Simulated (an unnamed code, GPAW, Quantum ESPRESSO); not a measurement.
## Monolayer GeS: surface electronic structure

Wanted: the bands by layer, the work function or ionisation potential, and valence spectra of monolayer GeS.

Method: DFT, LDA, plane-wave PAW, default files, scalar-relativistic, in the first sound run; inputs show where later runs differ, in the unnamed code, Quantum ESPRESSO 7.5 and GPAW 26.7.0.

### 1. The starting structure

The structure is orthorhombic, space group Cmcm (No. 63). Conventional cell: a = 3.868 Å, b = 11.058 Å, c = 3.862 Å, α = 90.00°, β = 90.00°, γ = 90.00°. Nearest to Ge lie 5 S at 2.35 to 2.74 Å. Nearest to S lie 5 Ge at 2.35 to 2.74 Å. Farther neighbours and most contacts between anions are not listed.

Coordinates:

```cif
data_structure
_symmetry_space_group_name_H-M 'Cmcm'
_symmetry_Int_Tables_number 63
_cell_length_a 3.8682
_cell_length_b 11.0580
_cell_length_c 3.8618
_cell_angle_alpha 90.000
_cell_angle_beta 90.000
_cell_angle_gamma 90.000
_cell_volume 165.19
loop_
_atom_site_label
_atom_site_type_symbol
_atom_site_symmetry_multiplicity
_atom_site_Wyckoff_symbol
_atom_site_fract_x
_atom_site_fract_y
_atom_site_fract_z
_atom_site_occupancy
Ge1 Ge 4 c 0.50000 0.36170 0.75000 1
S1 S 4 c 0.50000 0.14910 0.75000 1
```

### 2. The crystal that the slab is cut from

The crystal itself, as given and without relaxation, is the reference for what the surface changes.

File input.yaml:

```yaml
crystal:
  lattice:
    - [1.9341189539, -5.5289978241, 0.0]
    - [1.9341189539, 5.5289978241, 0.0]
    - [0.0, 0.0, 3.86175071]
  atoms:
    - { symbol: Ge, position: [0.13830015, 0.86169985, 0.25] }
    - { symbol: Ge, position: [0.86169985, 0.13830015, 0.75] }
    - { symbol: S, position: [0.35090328, 0.64909672, 0.25] }
    - { symbol: S, position: [0.64909672, 0.35090328, 0.75] }
kpoints:
  mp_grid: { grid: [8, 8, 8] }
scf:
  occupations: { method: fermi_dirac, width: 0.02 }
  n_extra_bands: 12
hamiltonian:
  xc: lda
  pseudopotentials: { kind: paw }
output:
  forces: true
  stress: true
  efg: { contact_densities: true }
  dos:
    projected: true
    de: 0.05
    e_range: [-30, 12]
    nscf_kmesh: { grid: [12, 12, 10] }
```

On the command line:

```
dft run input.yaml --threads 4 --pin off --max-ram 12288MiB --backend cpu --events-out ev --progress --plain --runs-dir out
```

Numbers of over 12 decimals in the logs are rounded to 6 here.

The log of the run:

```text
scf.n_extra_bands = 12 over 20 filled bands (N_el = 40.0): the run solves 32 bands
Engine: dft, x86_64-unknown-linux-gnu
Pseudopotentials: kind: paw
Pseudopotential: Ge, paw, valence charge 14, recommended cutoff 420 eV (normal), Ge.paw
Pseudopotential: S, paw, valence charge 6, recommended cutoff 420 eV (normal), S.paw
Functional definition: SPW92
  exchange = slater_x
  correlation = pw_c
Crystal: 4 atoms, lattice volume = 82.593 Å³
Basis set: ecut = 420 eV, 1637 PW (Γ)
Bands: 32, of which v1, the nominal top of the filled ones, is band 20 counted from 1 (19 counted from 0)
Symmetry: 8 space group operations
Space group: Cmcm (ITA 63), of the structure as read, at distance tolerance 4.4e-5 Å
k-points: 105 of 512
Non-local potential: Ge, projectors of the file, l = 0: 2, l = 1: 2, l = 2: 3, l = 3: 1
Non-local potential: S, projectors of the file, l = 0: 2, l = 1: 2, l = 2: 2
PAW form: soft (Blöchl's): semilocal exchange-correlation on the pseudo side does not see the compensation charge
PAW frozen core: Ge, regenerated for the run's functional, and the local potential with it (the file was generated under x = pbe(κ = 0.804, μ = 0.219515), c = pbe(β = 0.066725))
PAW frozen core: S, regenerated for the run's functional, and the local potential with it (the file was generated under x = pbe(κ = 0.804, μ = 0.219515), c = pbe(β = 0.066725))
PAW one-centre angular grid: Ge, 590 points (default); XC on 64 Gauss nodes
PAW one-centre angular grid: S, 110 points (default); XC on 64 Gauss nodes
Initial density: superposition of atomic densities (neutral atoms: chi_scale 0, normalization atom), corrected by the library's trained network
Initial wavefunctions: pseudopotential atomic-orbital guess
Functional: x = slater, c = lda
SCF iter   1: F=—  HF=-10171.485606 eV  |F-HF|=—  |Δ(HF+E_count)|=         —  Δρ=5.31e-3  dr2=2.56e-2  ethr=1.77e-3  ⟨swp⟩=6.2  Hψ=15581  notcnv=0  defer=64
preconditioner: auto → Resta (q_TF=auto, 2.418 Å⁻¹)  ε∞=2.4  [insulator: Δε(μ)=0.463 eV  Ē_g=21.677 eV  σ=0.020 eV  W_gap=1.00  n_scr=26 (ndim 8)  ℏωp=25.8 eV  f_vac=0.000  D(μ)=0.00/eV (n_scr^D=0)  ε∞_Penn≈2.4]
SCF iter   2: F=—  HF=-10171.478249 eV  |F-HF|=—  |Δ(HF+E_count)|=   7.36e-3  Δρ=2.97e-3  dr2=8.00e-3  ethr=6.39e-5  ⟨swp⟩=2.0  Hψ=4914  notcnv=0  defer=536
SCF iter   3: F=—  HF=-10171.475998 eV  |F-HF|=—  |Δ(HF+E_count)|=   2.25e-3  Δρ=5.00e-4  dr2=2.54e-4  ethr=2.00e-5  ⟨swp⟩=3.0  Hψ=5582  notcnv=0  defer=536
SCF iter   4: F=—  HF=-10171.475922 eV  |F-HF|=—  |Δ(HF+E_count)|=   7.59e-5  Δρ=1.88e-4  dr2=1.72e-5  ethr=6.36e-7  ⟨swp⟩=2.0  Hψ=4924  notcnv=0  defer=536
SCF iter   5: F=—  HF=-10171.475884 eV  |F-HF|=—  |Δ(HF+E_count)|=   3.77e-5  Δρ=6.05e-5  dr2=1.29e-6  ethr=4.30e-8  ⟨swp⟩=2.0  Hψ=4924  notcnv=0  defer=536
SCF iter   6: F=-10171.475884 eV  HF=-10171.475884 eV  |F-HF|=5.13e-9  |Δ(HF+E_count)|=   3.10e-8  Δρ=5.61e-6  dr2=1.37e-8  ethr=2.50e-10  ⟨swp⟩=7.4  Hψ=15883  notcnv=0
SCF 1 converged in 6 iterations: F = -10171.475884 eV  dr2 = 1.37e-8
  greatest PAW one-centre occupation: 0.999 electrons in one spin orbital (limit 2), on the Ge atom at site 1 (counted from 0), in its partial waves of l = 2
NSCF: frozen V_eff on 258 k-points
SCF converged after 6 iterations
Free energy (F): -10171.475884 eV
Harris-Foulkes:  -10171.475884 eV  (|F-HF|=5.13e-9)
Internal energy: -10171.475884 eV  (E = F + TS)
E sigma→0 (E₀):  -10171.475884 eV
Entropy (-TS):   -0.000000 eV (-0.000 meV/atom)
Fermi energy:    7.559446 eV
--- Per-component energies (eV) ---
  E_band       = -315.152780
  E_kinetic    = 432.517176
  E_local      = -5179.707795  (includes V_loc(G=0)·N_el)
  E_nonlocal   = 892.493131
  E_hartree    = 2234.118285
  E_xc         = -342.060518
  E_vxc        = -304.241483  (∫ρ·V_xc dr)
  E_paw        = -5009.104860  (= ΣΔE_a)
  E_vpaw       = -624.447782  (= ΣTr[D̂ρ^β])
  E_aug_tail   = 0.000609  (compensation charges beyond the density's cutoff)
  E_ewald      = -3203.854959
  E_core_change = 4.123048  (= ΣΔE_core)
  E_smearing   = -0.000000  (= −TS)
  E_closure    = 0.000000  (closes the sum)
  Σ components = -10171.475884   (vs F -10171.475884, Δ=0.00e0)
--- Forces (eV/Å), atoms counted from 1 ---
  atom   1  Ge    -0.00000000     0.00835073     0.00000000
  atom   2  Ge     0.00000000    -0.00835073     0.00000000
  atom   3  S      0.00000000    -0.07896342     0.00000000
  atom   4  S     -0.00000000     0.07896342     0.00000000
  max |Σ_I F_I| component: 0.00e0 eV/Å
--- Stress (GPa, compression-positive) ---
       -3.888392      -0.000000       0.000000
       -0.000000      -2.587135       0.000000
        0.000000       0.000000      -3.814316
  P = ⅓ Tr σ = -3.4299 GPa (-34.299 kbar)
--- PAW observables at the nuclei: V_zz in 10²¹ V/m², potentials from the cell's mean, atoms counted from 1 ---
  atom   1  Ge V_zz =   -11.445299   η = 0.0158   by run symmetry: allowed
            electrostatic potential = -4320.363322 V   contact ρ = 209262.753635 e/Å³
  atom   2  Ge V_zz =   -11.445299   η = 0.0158   by run symmetry: allowed
            electrostatic potential = -4320.363322 V   contact ρ = 209262.753635 e/Å³
  atom   3  S  V_zz =    -0.208008   η = 0.4273   by run symmetry: allowed
            electrostatic potential = -1633.759516 V   contact ρ = 19607.802761 e/Å³
  atom   4  S  V_zz =    -0.208008   η = 0.4273   by run symmetry: allowed
            electrostatic potential = -1633.759516 V   contact ρ = 19607.802761 e/Å³
--- Band table (eV; the first three rows and the last of 105) ---
  k-point 0: bands = [... 16 lower, 3.5794, 5.0211, 5.4953, 6.7882, 10.8980, 11.6190, 12.0570, 12.3396, ... 8 higher]
  k-point 1: bands = [... 16 lower, 3.7101, 5.1212, 5.7708, 6.6176, 10.9200, 11.1580, 11.2153, 12.1050, ... 8 higher]
  k-point 2: bands = [... 16 lower, 4.0892, 5.3717, 6.2149, 6.3609, 9.6958, 9.8139, 10.6656, 11.0527, ... 8 higher]
  k-point 104: bands = [... 16 lower, 5.1610, 5.1610, 6.4837, 6.4837, 9.2587, 9.2587, 9.3191, 9.3191, ... 8 higher]
```

The job ended after 7.9 s (4 threads of AMD EPYC 9R45 (Zen 5), shared host; peak memory 0.64 GiB; 15 s of CPU time).

Reading the cycles: dr2 is the Hartree energy of the density residual (eV), the measure of convergence; HF is the Harris–Foulkes estimate of the energy, which meets the free energy F at convergence.

This step gave:

| Quantity | Value |
| --- | --- |
| free energy | -10171.4759 eV |
| Fermi energy | 7.559 eV |
| symmetry operations | 8 |
| pressure | -3.430 GPa |
| gap on the k-mesh | 0.4908 eV |
| zero of energy | valence-band maximum |
| share of occupied states in no projected shell | 0.0036 of the occupied states in the window |

The DOS has structure finer than the step of the table below, so its rows give means over 2 eV, whole bins alone (the curve runs from -26.1 to 8.57 eV). Peaks (eV: height): total -24.6: 200; S 3p -2.7: 2.18, -2.0: 3.36, -0.6: 3.53, 5.5: 0.782; Ge 4p -12.4: 0.866, -3.8: 0.848, 1.7: 1.99, 4.1: 1.75; Ge 4s -12.5: 0.228, -8.1: 1.40, -7.3: 1.34, -0.6: 0.988; S 3s -12.4: 4.49.

Table of DOS by E, zero at the valence-band maximum; means over each step; values in states/eV/cell:

| E (eV) | total | S 3p | Ge 4p | Ge 4s | S 3s | Ge 3d |
| --- | --- | --- | --- | --- | --- | --- |
| -24 | 10.00 | 0.00317 | 6.2e-4 | 4.2e-5 | 0.00190 | 9.99 |
| -22 | 0 | 0 | 0 | 0 | 0 | 0 |
| -20 | 0 | 0 | 0 | 0 | 0 | 0 |
| -18 | 0 | 0 | 0 | 0 | 0 | 0 |
| -16 | 0 | 0 | 0 | 0 | 0 | 0 |
| -14 | 0.784 | 0.0256 | 0.147 | 0.134 | 0.476 | 3.9e-4 |
| -12 | 1.22 | 0.0123 | 0.185 | 0.0535 | 0.962 | 0.00183 |
| -10 | 0.0103 | 0.00335 | 2.4e-4 | 0.00651 | 1.6e-4 | 0 |
| -8 | 1.65 | 0.455 | 0.0457 | 1.00 | 0.142 | 3.1e-4 |
| -6 | 0.733 | 0.310 | 0.167 | 0.162 | 0.0892 | 0 |
| -4 | 2.03 | 1.25 | 0.662 | 0.0797 | 0.0251 | 9.3e-4 |
| -2 | 2.64 | 1.80 | 0.546 | 0.228 | 0.0344 | 0.00125 |
| 0 | 0.967 | 0.572 | 0.171 | 0.184 | 0.0217 | 3.0e-4 |
| 2 | 2.01 | 0.311 | 1.41 | 0.0527 | 0.133 | 2.7e-4 |
| 4 | 2.61 | 0.646 | 1.47 | 0.0576 | 0.0597 | 2.7e-4 |
| 6 | 2.11 | 0.467 | 0.831 | 0.0184 | 0.0336 | 0 |

Maxima picked by a test of local sharpness, so broad peaks and shoulders can be missing; peaks within 0.45 eV of a curve's cut are left out. Valence peaks, by row:

| photon energy (eV) | binding energy (eV) | height (% of the maximum within 13 eV) | main shell | its share (%) |
| --- | --- | --- | --- | --- |
| 21.2 | 8.205 | 20.61 | S 3p | 92.75 |
| 21.2 | 2.205 | 100 | S 3p | 84.2 |
| 21.2 | 0.805 | 65.54 | S 3p | 83.42 |
| 60 | 24.61 | 781.9 | Ge 3d | 99.93 |
| 60 | 12.51 | 100 | S 3s | 95.96 |
| 60 | 8.055 | 44.09 | Ge 4s | 48.58 |
| 60 | 2.155 | 77.46 | S 3p | 90.89 |
| 60 | 0.805 | 57.61 | S 3p | 79.23 |
| 600 | 24.61 | 4350 | Ge 3d | 99.99 |
| 600 | 12.51 | 100 | S 3s | 89.22 |
| 600 | 8.055 | 48.04 | Ge 4s | 62.8 |
| 600 | 2.155 | 62.84 | S 3p | 72.8 |
| 600 | 0.805 | 50.78 | S 3p | 58.4 |
| 1487 | 24.61 | 1460 | Ge 3d | 99.98 |
| 1487 | 12.51 | 100 | S 3s | 89.69 |
| 1487 | 8.105 | 51.1 | Ge 4s | 77.85 |
| 1487 | 2.155 | 37.58 | S 3p | 50.92 |
| 1487 | 0.805 | 36.94 | Ge 4s | 42.76 |
| 8048 | 24.61 | 106.1 | Ge 3d | 99.72 |
| 8048 | 12.51 | 100 | S 3s | 89.49 |
| 8048 | 8.105 | 83.16 | Ge 4s | 91.57 |
| 8048 | 2.055 | 23.76 | Ge 4s | 64.82 |
| 8048 | 0.805 | 37.47 | Ge 4s | 80.68 |

Recipe: projected DOS times atomic cross section and asymmetry factor (linear light, 0° from the polarisation), occupied states only, Fermi edge at 300 K, a Lorentzian width of 0.2 eV growing by 0 eV per eV of binding energy, and a resolution of 0.6 eV. Curves are cut 10 eV under the photon energy, above any shell that the free atom's threshold puts out of reach, or at the lower edge of the window: 11.2 eV at 21.2 eV, 26.2 eV at 60 eV, 26.2 eV at 600 eV, 26.2 eV at 1486.7 eV and 26.2 eV at 8047.8 eV. Matrix elements of the solid and inelastic losses aren't modelled, nor non-dipole terms, which matter above 3 keV.

How the area divides among the shells (%):

| shell | 21.2 eV | 60 eV | 600 eV | 1486.7 eV | 8047.8 eV |
| --- | --- | --- | --- | --- | --- |
| Ge 4s | 0.0 | 5.9 | 2.4 | 7.8 | 46.1 |
| Ge 4p | 19.8 | 0.6 | 1.3 | 3.3 | 5.1 |
| Ge 3d | 0.0 | 55.8 | 88.2 | 74.6 | 16.7 |
| S 3s | 0.0 | 14.6 | 3.9 | 9.8 | 30.1 |
| S 3p | 80.2 | 23.2 | 4.3 | 4.5 | 2.0 |

At this lattice the functional leaves a pressure of -3.4 GPa, which narrows the bands against the functional's own equilibrium.

### 3. Relaxing the atoms

System of this step: GeS. The cell holds 4 atoms: 2 Ge and 2 S. Cell: a = 3.862 Å, b = 3.868 Å, c = 17.470 Å, α = 90.0°, β = 90.0°, γ = 90.0°. It derives from GeS. How the cell was made: sheets cut from a layered crystal; 1 sheet. Regions: L1, 2 atoms (1 S and 1 Ge); L2, 2 atoms (1 Ge and 1 S). Vacuum lies along c.

The cut or typed positions aren't at rest, and spectra shift with geometry, so the relaxation comes first. A dispersion term is on. Its parameters are those fitted for PBE, a rough choice beside LDA, which binds strongly by itself.

File input.yaml:

```yaml
crystal:
  lattice:
    - [3.86175071, 0.0, 0.0]
    - [0.0, 3.868237908, 0.0]
    - [0.0, 0.0, 17.4703529104]
  atoms:
    - { symbol: Ge, position: [0.75, 0.5, 0.570701288] }
    - { symbol: S, position: [0.25, 0.0, 0.563867515] }
    - { symbol: S, position: [0.75, 0.5, 0.436132485] }
    - { symbol: Ge, position: [0.25, 0.0, 0.429298712] }
kpoints:
  mp_grid: { grid: [6, 6, 1] }
scf:
  occupations: { method: fermi_dirac, width: 0.02 }
  n_extra_bands: 8
hamiltonian:
  xc: lda
  pseudopotentials: { kind: paw }
  dispersion: d3bj
output:
  forces: true
  write_potential: true
  volumetric_format: []
relax:
  f_tol: 0.03
  max_steps: 45
```

The log of the run:

```text
Warning: the engine holds no damping parameters fitted to this dispersion correction and functional, so the run takes those fitted to pbe (hamiltonian.dispersion, under Limitations)
[...]
Crystal: 4 atoms, lattice volume = 260.975 Å³
Basis set: ecut = 420 eV, 5147 PW (Γ)
Bands: 28, of which v1, the nominal top of the filled ones, is band 20 counted from 1 (19 counted from 0)
Symmetry: 8 space group operations
[...]
k-points: 16 of 36
[...]
SCF iter   1: F=—  HF=-10171.997608 eV  |F-HF|=—  |Δ(HF+E_count)|=         —  Δρ=3.09e-3  dr2=5.19e-2  ethr=1.77e-3  ⟨swp⟩=7.5  Hψ=2239  notcnv=0
[...]
SCF iter   6: F=-10171.982820 eV  HF=-10171.982820 eV  |F-HF|=6.69e-9  |Δ(HF+E_count)|=   2.51e-5  Δρ=1.74e-5  dr2=1.51e-6  ethr=2.69e-8  ⟨swp⟩=9.7  Hψ=3219  notcnv=0
WARN: dispersion: an atom stands within reach of a switch of its C6 between two reference coordination numbers of its element: through that C6 alone, e_disp changes by 0.025 eV or more while the distances to its neighbours run over a stretch of 0.05 Å that contains this geometry (sites counted from 0 in the run's list of atoms or, in a supercell that it derives, in that cell's: here a list of 4) — site 0 (Ge): coordination number 3.629 (about 3.29 to 3.97 with every neighbour 0.05 Å farther or nearer), switch near 3.408 between the references 3.897 (weight 0.85) and 2.919 (weight 0.15), e_disp changing by some 0.03 eV; [rest of the remark cut]
SCF 1 converged in 6 iterations: F = -10171.982820 eV  dr2 = 1.51e-6
[...]
relax step   1: F+E_penalty+E_count = -10171.98282030 eV  Δ(F+E_penalty+E_count) = +0.000e0 eV  max|allowed force component| = 2.960e-1 eV/Å  Δτ_max = 0.0000 Å  (6 SCF iters, dr2 threshold 2.25e-5 eV, accepted)
[...]
iter 1 solved again at ethr=3.64e-5 eV; its pass at ethr=3.10e-3 eV (dr2=1.46e-2 eV) is discarded
[...]
SCF iter   5: F=-10172.000607 eV  HF=-10172.000605 eV  |F-HF|=1.64e-6  |Δ(HF+E_count)|=   2.71e-6  Δρ=1.97e-5  dr2=1.05e-6  ethr=1.37e-8  ⟨swp⟩=10.8  Hψ=3735  notcnv=0
[...]
SCF 2 converged in 5 iterations: F = -10172.000607 eV  dr2 = 1.05e-6
relax step   2: F+E_penalty+E_count = -10172.00060708 eV  Δ(F+E_penalty+E_count) = -1.779e-2 eV  max|allowed force component| = 6.890e-2 eV/Å  Δτ_max = 0.0746 Å  (5 SCF iters, dr2 threshold 5.48e-6 eV, accepted)
SCF iter   1: F=—  HF=-10172.001388 eV  |F-HF|=—  |Δ(HF+E_count)|=         —  Δρ=3.15e-4  dr2=2.72e-4  ethr=3.82e-6  ⟨swp⟩=3.1  Hψ=1084  notcnv=0  defer=43
[...]
SCF iter   4: F=-10172.001204 eV  HF=-10172.001204 eV  |F-HF|=8.29e-10  |Δ(HF+E_count)|=   8.20e-7  Δρ=5.07e-6  dr2=6.35e-8  ethr=2.50e-10  ⟨swp⟩=9.1  Hψ=3356  notcnv=0
[...]
SCF 3 converged in 4 iterations: F = -10172.001204 eV  dr2 = 6.35e-8
relax step   3: F+E_penalty+E_count = -10172.00120445 eV  Δ(F+E_penalty+E_count) = -5.974e-4 eV  max|allowed force component| = 1.397e-2 eV/Å  Δτ_max = 0.0095 Å  (4 SCF iters, accepted)
NSCF: frozen V_eff on 16 k-points
the band table was solved once a step of the walk had ended and its energy, with any forces and stress, was formed, with the checks that follow a solve (2913 applications of the Hamiltonian). They found nothing against the state; the energy, forces and stress were not computed again (output.eigenvalues in the input reference)
WARN: The output density's exchange-correlation potential varies sharply where the density is thin. Do not read a vacuum level from v_tot or v_xc, or from such a field of the output density. On a cell that repeats whose density bears no net charge and no dipole along the vacuum's axis use v_es (v_loc + v_h of the components); under efield.dipole_correction with no amplitude use v_es + v_field, which holds any externa [...]
SCF converged after 4 iterations
Free energy (F): -10172.001204 eV
[...]
Internal energy: -10172.001204 eV  (E = F + TS)
E sigma→0 (E₀):  -10172.001204 eV
Fermi energy:    -0.305371 eV
[...]
--- Forces (eV/Å), atoms counted from 1 ---
  atom   1  Ge     0.00000000     0.00000000    -0.01397184
  atom   2  S      0.00000000     0.00000000    -0.01213545
  atom   3  S      0.00000000     0.00000000     0.01213545
  atom   4  Ge     0.00000000     0.00000000     0.01397184
  max |Σ_I F_I| component: 0.00e0 eV/Å
--- Band table (eV; the first three rows and the last of 16) ---
  k-point 0: bands = [... 16 lower, -4.8196, -3.0354, -3.0188, -1.6042, 0.7448, 2.5886, 3.2955, 3.5888, ... 4 higher]
  k-point 1: bands = [... 16 lower, -4.4301, -2.8696, -2.2382, -1.7514, 0.8561, 2.2496, 2.3817, 3.1668, ... 4 higher]
  k-point 2: bands = [... 16 lower, -3.7909, -2.6424, -2.0780, -1.0890, 0.4920, 0.9152, 1.3682, 2.1235, ... 4 higher]
  k-point 15: bands = [... 16 lower, -4.8560, -4.8560, -3.1653, -3.1653, 3.2749, 3.2749, 3.8692, 3.8692, ... 4 higher]
--- Relaxed structure (3 steps of the walk, 3 accepted, 0 SCFs on fresh bases) ---
  F+E_penalty+E_count = -10172.00120445 eV   max|allowed force component| = 1.397e-2 eV/Å
  atoms:
    - { symbol: Ge, position: [0.750000, 0.5, 0.566595] }
    - { symbol: S, position: [0.25, 0.0, 0.566595] }
    - { symbol: S, position: [0.750000, 0.5, 0.433405] }
    - { symbol: Ge, position: [0.25, 0.0, 0.433405] }
```

It took 1.8 s on 4 threads; peak memory 0.64 GiB; 5.9 s of CPU time.

Step by step:

| step | energy less that of the first step (eV) | largest force component (eV/Å) |
| --- | --- | --- |
| 1 | 0.0000 | 0.2960 |
| 2 | -0.0178 | 0.0689 |
| 3 | -0.0184 | 0.0140 |

Forces are held to the 8 operations that the run works with; a distortion that breaks them can't arise in this run.

The atoms that moved most (Å):

| atom | dx | dy | dz | length |
| --- | --- | --- | --- | --- |
| Ge1 | 0.000 | 0.000 | -0.072 | 0.072 |
| Ge4 | 0.000 | 0.000 | 0.072 | 0.072 |
| S2 | 0.000 | 0.000 | 0.048 | 0.048 |
| S3 | 0.000 | 0.000 | -0.048 | 0.048 |

Final coordinates:

```cif
data_structure
_symmetry_space_group_name_H-M 'P 1'
_symmetry_Int_Tables_number 1
_cell_length_a 3.8618
_cell_length_b 3.8682
_cell_length_c 17.4704
_cell_angle_alpha 90.000
_cell_angle_beta 90.000
_cell_angle_gamma 90.000
_cell_volume 260.98
loop_
_atom_site_label
_atom_site_type_symbol
_atom_site_fract_x
_atom_site_fract_y
_atom_site_fract_z
_atom_site_occupancy
Ge1 Ge 0.75000 0.50000 0.56659 1
S2 S 0.25000 0.00000 0.56660 1
S3 S 0.75000 0.50000 0.43340 1
Ge4 Ge 0.25000 0.00000 0.43341 1
```

This step gave:

| Quantity | Value |
| --- | --- |
| free energy | -10172.0012 eV |
| Fermi energy | -0.3054 eV |
| gap on the k-mesh | 1.565 eV |
| ionisation potential, upper face | 4.935 eV |
| upper vacuum level less the lowest empty level (Kohn–Sham affinity) | 3.369 eV |
| ionisation potential, lower face | 4.935 eV |

The relaxation ends 4.6 meV an atom lower, with a largest force component of 0.014 eV/Å.

(Continued in part 2 of 9.)

[Logs are printed without paths, hosts, clocks, repeated set-up lines and the standing remarks that a program may print on its own settings, such as how far it seeks lower states.]

[Hosts, paths, dates, database ids (printed as entryN), source tags and the programs' standing remarks are cut or masked in the printed files.]

[Maps of the electrostatic potential energy from the unnamed code leave out the sawtooth potential of an applied field or a dipole correction, so their vacuum need not be flat; work functions include it.]
